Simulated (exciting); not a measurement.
**Electron–core-hole interaction in the O K spectrum of Bi2O3**

Wanted: the near-edge spectrum and the bound core excitons at the O K edge of Bi2O3.

Main program and level: exciting sodium; X-ray absorption, core-level Bethe-Salpeter equation, exchange and statically screened direct term, Tamm-Dancoff, all-electron LAPW+lo LDA.

## (1) Starting point

Symmetry: P-3m1, No. 164, trigonal system. The conventional cell has a = 3.854 Å, b = 3.854 Å, c = 5.927 Å, α = 90.00°, β = 90.00°, γ = 120.00°. Nearest to Bi lie 7 O at 2.30 to 2.65 Å. Nearest to O lie 6 Bi at 2.65 Å. Nearest to O lie 4 Bi at 2.30 to 2.34 Å. Farther neighbours and most contacts between anions are not listed.

As a file:

```cif
data_structure
_symmetry_space_group_name_H-M 'P-3m1'
_symmetry_Int_Tables_number 164
_cell_length_a 3.8535
_cell_length_b 3.8535
_cell_length_c 5.9273
_cell_angle_alpha 90.000
_cell_angle_beta 90.000
_cell_angle_gamma 120.000
_cell_volume 76.23
loop_
_atom_site_label
_atom_site_type_symbol
_atom_site_symmetry_multiplicity
_atom_site_Wyckoff_symbol
_atom_site_fract_x
_atom_site_fract_y
_atom_site_fract_z
_atom_site_occupancy
Bi1 Bi 2 d 0.33333 0.66667 0.24352 1
O1 O 1 a 0.00000 0.00000 0.00000 1
O2 O 2 d 0.33333 0.66667 0.63152 1
```

Differences between curves are given as r.m.s. difference over r.m.s. height.

## (2) Ground state

The species files are the program's own, with muffin-tin radii set in the input.

File input.xml:

```
<input>
  <title>Bi2O3</title>
  <structure speciespath="." autormt="false" epslat="1.0e-5">
    <crystal>
      <basevect>7.2821033996 0.0000000000 0.0000000000</basevect>
      <basevect>-3.6410516998 6.3064865371 0.0000000000</basevect>
      <basevect>0.0000000000 0.0000000000 11.2008978070</basevect>
    </crystal>
    <species speciesfile="Bi.xml" rmt="2.240">
      <atom coord="0.3333333333 0.6666666667 0.2435176500"/>
      <atom coord="0.6666666667 0.3333333333 0.7564823500"/>
    </species>
    <species speciesfile="O.xml" rmt="1.976">
      <atom coord="0.0000000000 0.0000000000 0.0000000000"/>
      <atom coord="0.3333333333 0.6666666667 0.6315187100"/>
      <atom coord="0.6666666667 0.3333333333 0.3684812900"/>
    </species>
  </structure>
  <groundstate do="fromscratch" xctype="LDA_PW" ngridk="4 4 3" rgkmax="7" gmaxvr="14" nempty="8" swidth="0.001" maxscl="100" epsengy="1e-5"/>
</input>
```

The run is started by

```console
$ OMP_NUM_THREADS=1 mpirun -n 2 exciting
```

Output:

```text
EXCITING SODIUM started
********************************************************************************
* Ground-state run starting from atomic densities                              *
********************************************************************************
+ Starting initialization                                                      +
 Lattice vectors (cartesian) :
      7.2821033996      0.0000000000      0.0000000000
     -3.6410516998      6.3064865371      0.0000000000
      0.0000000000      0.0000000000     11.2008978070
 Reciprocal lattice vectors (cartesian) :
      0.8628256099      0.4981525981     -0.0000000000
      0.0000000000      0.9963051963      0.0000000000
      0.0000000000     -0.0000000000      0.5609537213
 Unit cell volume                           :     514.3954863010
 Brillouin zone volume                      :       0.4822169324
 Species :    1 (Bi)
     parameters loaded from                 :    Bi.xml
     name                                   :    bismuth
     nuclear charge                         :     -83.00000000
     electronic charge                      :      83.00000000
     atomic mass                            :  380947.92830000
     muffin-tin radius                      :       2.24000000
     # of radial points in muffin-tin       :     600
     atomic positions (lattice) :
       1 :   0.00000000  0.00000000  0.00000000
       2 :   0.33333333  0.66666667  0.51296470
 Species :    2 (O)
     parameters loaded from                 :    O.xml
     name                                   :    oxygen
     nuclear charge                         :      -8.00000000
     electronic charge                      :       8.00000000
     atomic mass                            :   29165.12203000
     muffin-tin radius                      :       1.97600000
     # of radial points in muffin-tin       :     250
     atomic positions (lattice) :
       1 :   0.66666667  0.33333333  0.75648235
       2 :   0.00000000  0.00000000  0.38800106
       3 :   0.33333333  0.66666667  0.12496364
 Total number of atoms per unit cell        :       5
 Spin treatment                             :    spin-unpolarised
 Number of Bravais lattice symmetries       :      24
 Number of crystal symmetries               :      12
 k-point grid                               :       4    4    3
 Total number of k-points                   :       9
 k-point set is reduced with crystal symmetries
 R^MT_min * |G+k|_max (rgkmax)              :       7.00000000
 Species with R^MT_min                      :       2 (O)
 Maximum |G+k| for APW functions            :       3.54251012
 Maximum |G| for potential and density      :      14.00000000
 G-vector grid sizes                        :      36    36    50
 Total number of G-vectors                  :   23857
 Maximum angular momentum used for
     APW functions                          :       8
     computing H and O matrix elements      :       8
     potential and density                  :       8
     inner part of muffin-tin               :       2
 Total nuclear charge                       :    -190.00000000
 Total electronic charge                    :     190.00000000
 Total core charge                          :     142.00000000
 Total valence charge                       :      48.00000000
 Number of empty states                     :       8
 Total number of valence states             :      33
 Maximum Hamiltonian size                   :     432
 Maximum number of plane-waves              :     392
 Total number of local-orbitals             :      40
 Exchange-correlation type                  :       3
     Perdew-Wang, Phys. Rev. B 45, 13244 (1992)
 Smearing scheme                            :    Gaussian
 Smearing width                             :       0.00100000
 Using multisecant Broyden potential mixing
+ Ending initialization                                                        +
********************************************************************************
* Groundstate module started                                                   *
********************************************************************************
 Output level for this task is set to normal
+ Self-consistent loop started                                                 +
 Density and potential initialised from atomic data
+ SCF iteration number :    1                                                  +
 Total energy                               :    -43339.57965140
 _______________________________________________________________
 Fermi energy                               :         0.23348620
 Kinetic energy                             :     50697.09369855
 Coulomb energy                             :    -93237.42610827
 Exchange energy                            :      -780.03430403
 Correlation energy                         :       -19.21293765
 DOS at Fermi energy (states/Ha/cell)       :         0.00000000
 Electron charges :
     core                                   :       142.00000000
     core leakage                           :         0.02210181
     valence                                :        48.00000000
     interstitial                           :         5.79090388
     charge in muffin-tin spheres :
                  atom     1    Bi          :        79.19184364
                  atom     2    Bi          :        79.19184364
                  atom     3     O          :         8.58324164
                  atom     4     O          :         8.62108360
                  atom     5     O          :         8.62108360
     total charge in muffin-tins            :       184.20909612
     total charge                           :       190.00000000
 Estimated fundamental gap                  :         0.13218531
        valence-band maximum at    3      0.5000  0.0000  0.0000
     conduction-band minimum at    7      0.5000  0.0000  0.3333
[... further iterations ...]
| Convergence targets achieved. Performing final SCF iteration                 +
 Total energy                               :    -43364.51609804
 _______________________________________________________________
 Fermi energy                               :         0.26426813
 Kinetic energy                             :     50672.60489617
 Coulomb energy                             :    -93238.67145042
 Exchange energy                            :      -779.27348649
 Correlation energy                         :       -19.17605730
 DOS at Fermi energy (states/Ha/cell)       :         0.00000000
 Electron charges :
     core                                   :       142.00000000
     core leakage                           :         0.02166639
     valence                                :        48.00000000
     interstitial                           :         6.94379547
     charge in muffin-tin spheres :
                  atom     1    Bi          :        79.49550415
                  atom     2    Bi          :        79.49550415
                  atom     3     O          :         7.91327219
                  atom     4     O          :         8.07596202
                  atom     5     O          :         8.07596202
     total charge in muffin-tins            :       183.05620453
     total charge                           :       190.00000000
 Estimated fundamental gap                  :         0.05555655
        valence-band maximum at    3      0.5000  0.0000  0.0000
     conduction-band minimum at    5      0.0000  0.0000  0.3333
+ Self-consistent loop stopped                                                 +
 STATE.OUT is written
********************************************************************************
* Groundstate module stopped                                                   *
********************************************************************************
 Total time spent (seconds)                 :        36.18
| EXCITING SODIUM stopped                                                      =
```

The job ended after 38 s (2 MPI ranks of Arm Neoverse V2, shared host).

The mesh shows a gap of 1.51 eV. Core levels (Dirac, from the valence top):

```
atom  level  energy (eV)
   O  1s1/2       -500.9
```

## (3) A richer basis for the empty states

Each species file gets more local orbitals, built from u and its energy derivative at 0.15 Ha and u at 0.9 Ha.

input.xml is that of step 2.

File SPECIES.xml, added lines:

```
<lo l="L">  <!-- L = 0, 1, 2, and 3 from Cs on -->
  <wf matchingOrder="0" trialEnergy="0.1500" searchE="false"/>
  <wf matchingOrder="1" trialEnergy="0.1500" searchE="false"/>
  <wf matchingOrder="0" trialEnergy="0.9000" searchE="false"/>
</lo>
```

The run is started by

```console
$ OMP_NUM_THREADS=1 mpirun -n 2 exciting
```

Output:

```text
EXCITING SODIUM started
********************************************************************************
* Ground-state run starting from atomic densities                              *
********************************************************************************
+ Starting initialization                                                      +
[... lattice and species ...]
 Spin treatment                             :    spin-unpolarised
 Number of Bravais lattice symmetries       :      24
[...]
valence-band maximum at    3      0.5000  0.0000  0.0000
     conduction-band minimum at    5      0.0000  0.0000  0.3333
+ Self-consistent loop stopped                                                 +
 STATE.OUT is written
********************************************************************************
* Groundstate module stopped                                                   *
********************************************************************************
 Total time spent (seconds)                 :        41.59
| EXCITING SODIUM stopped                                                      =
[key lines of the parts left out:]
Total energy                               :    -43364.51897819
Fermi energy                               :         0.26501481
```

The job ended after 44 s (2 MPI ranks).

Against the first ground state the total energy moves by -16 meV an atom and the gap by -0.01 eV.

[end of part 1 of 3]

[Banner, clock and machine lines of the logs are left out without a mark of their own.]

[Logs are printed without paths, hosts, clocks, repeated set-up lines and the standing remarks that a program may print on its own settings, such as how far it seeks lower states.]

[Hosts, paths, dates, database ids (printed as entryN), source tags and the programs' standing remarks are cut or masked in the printed files.]
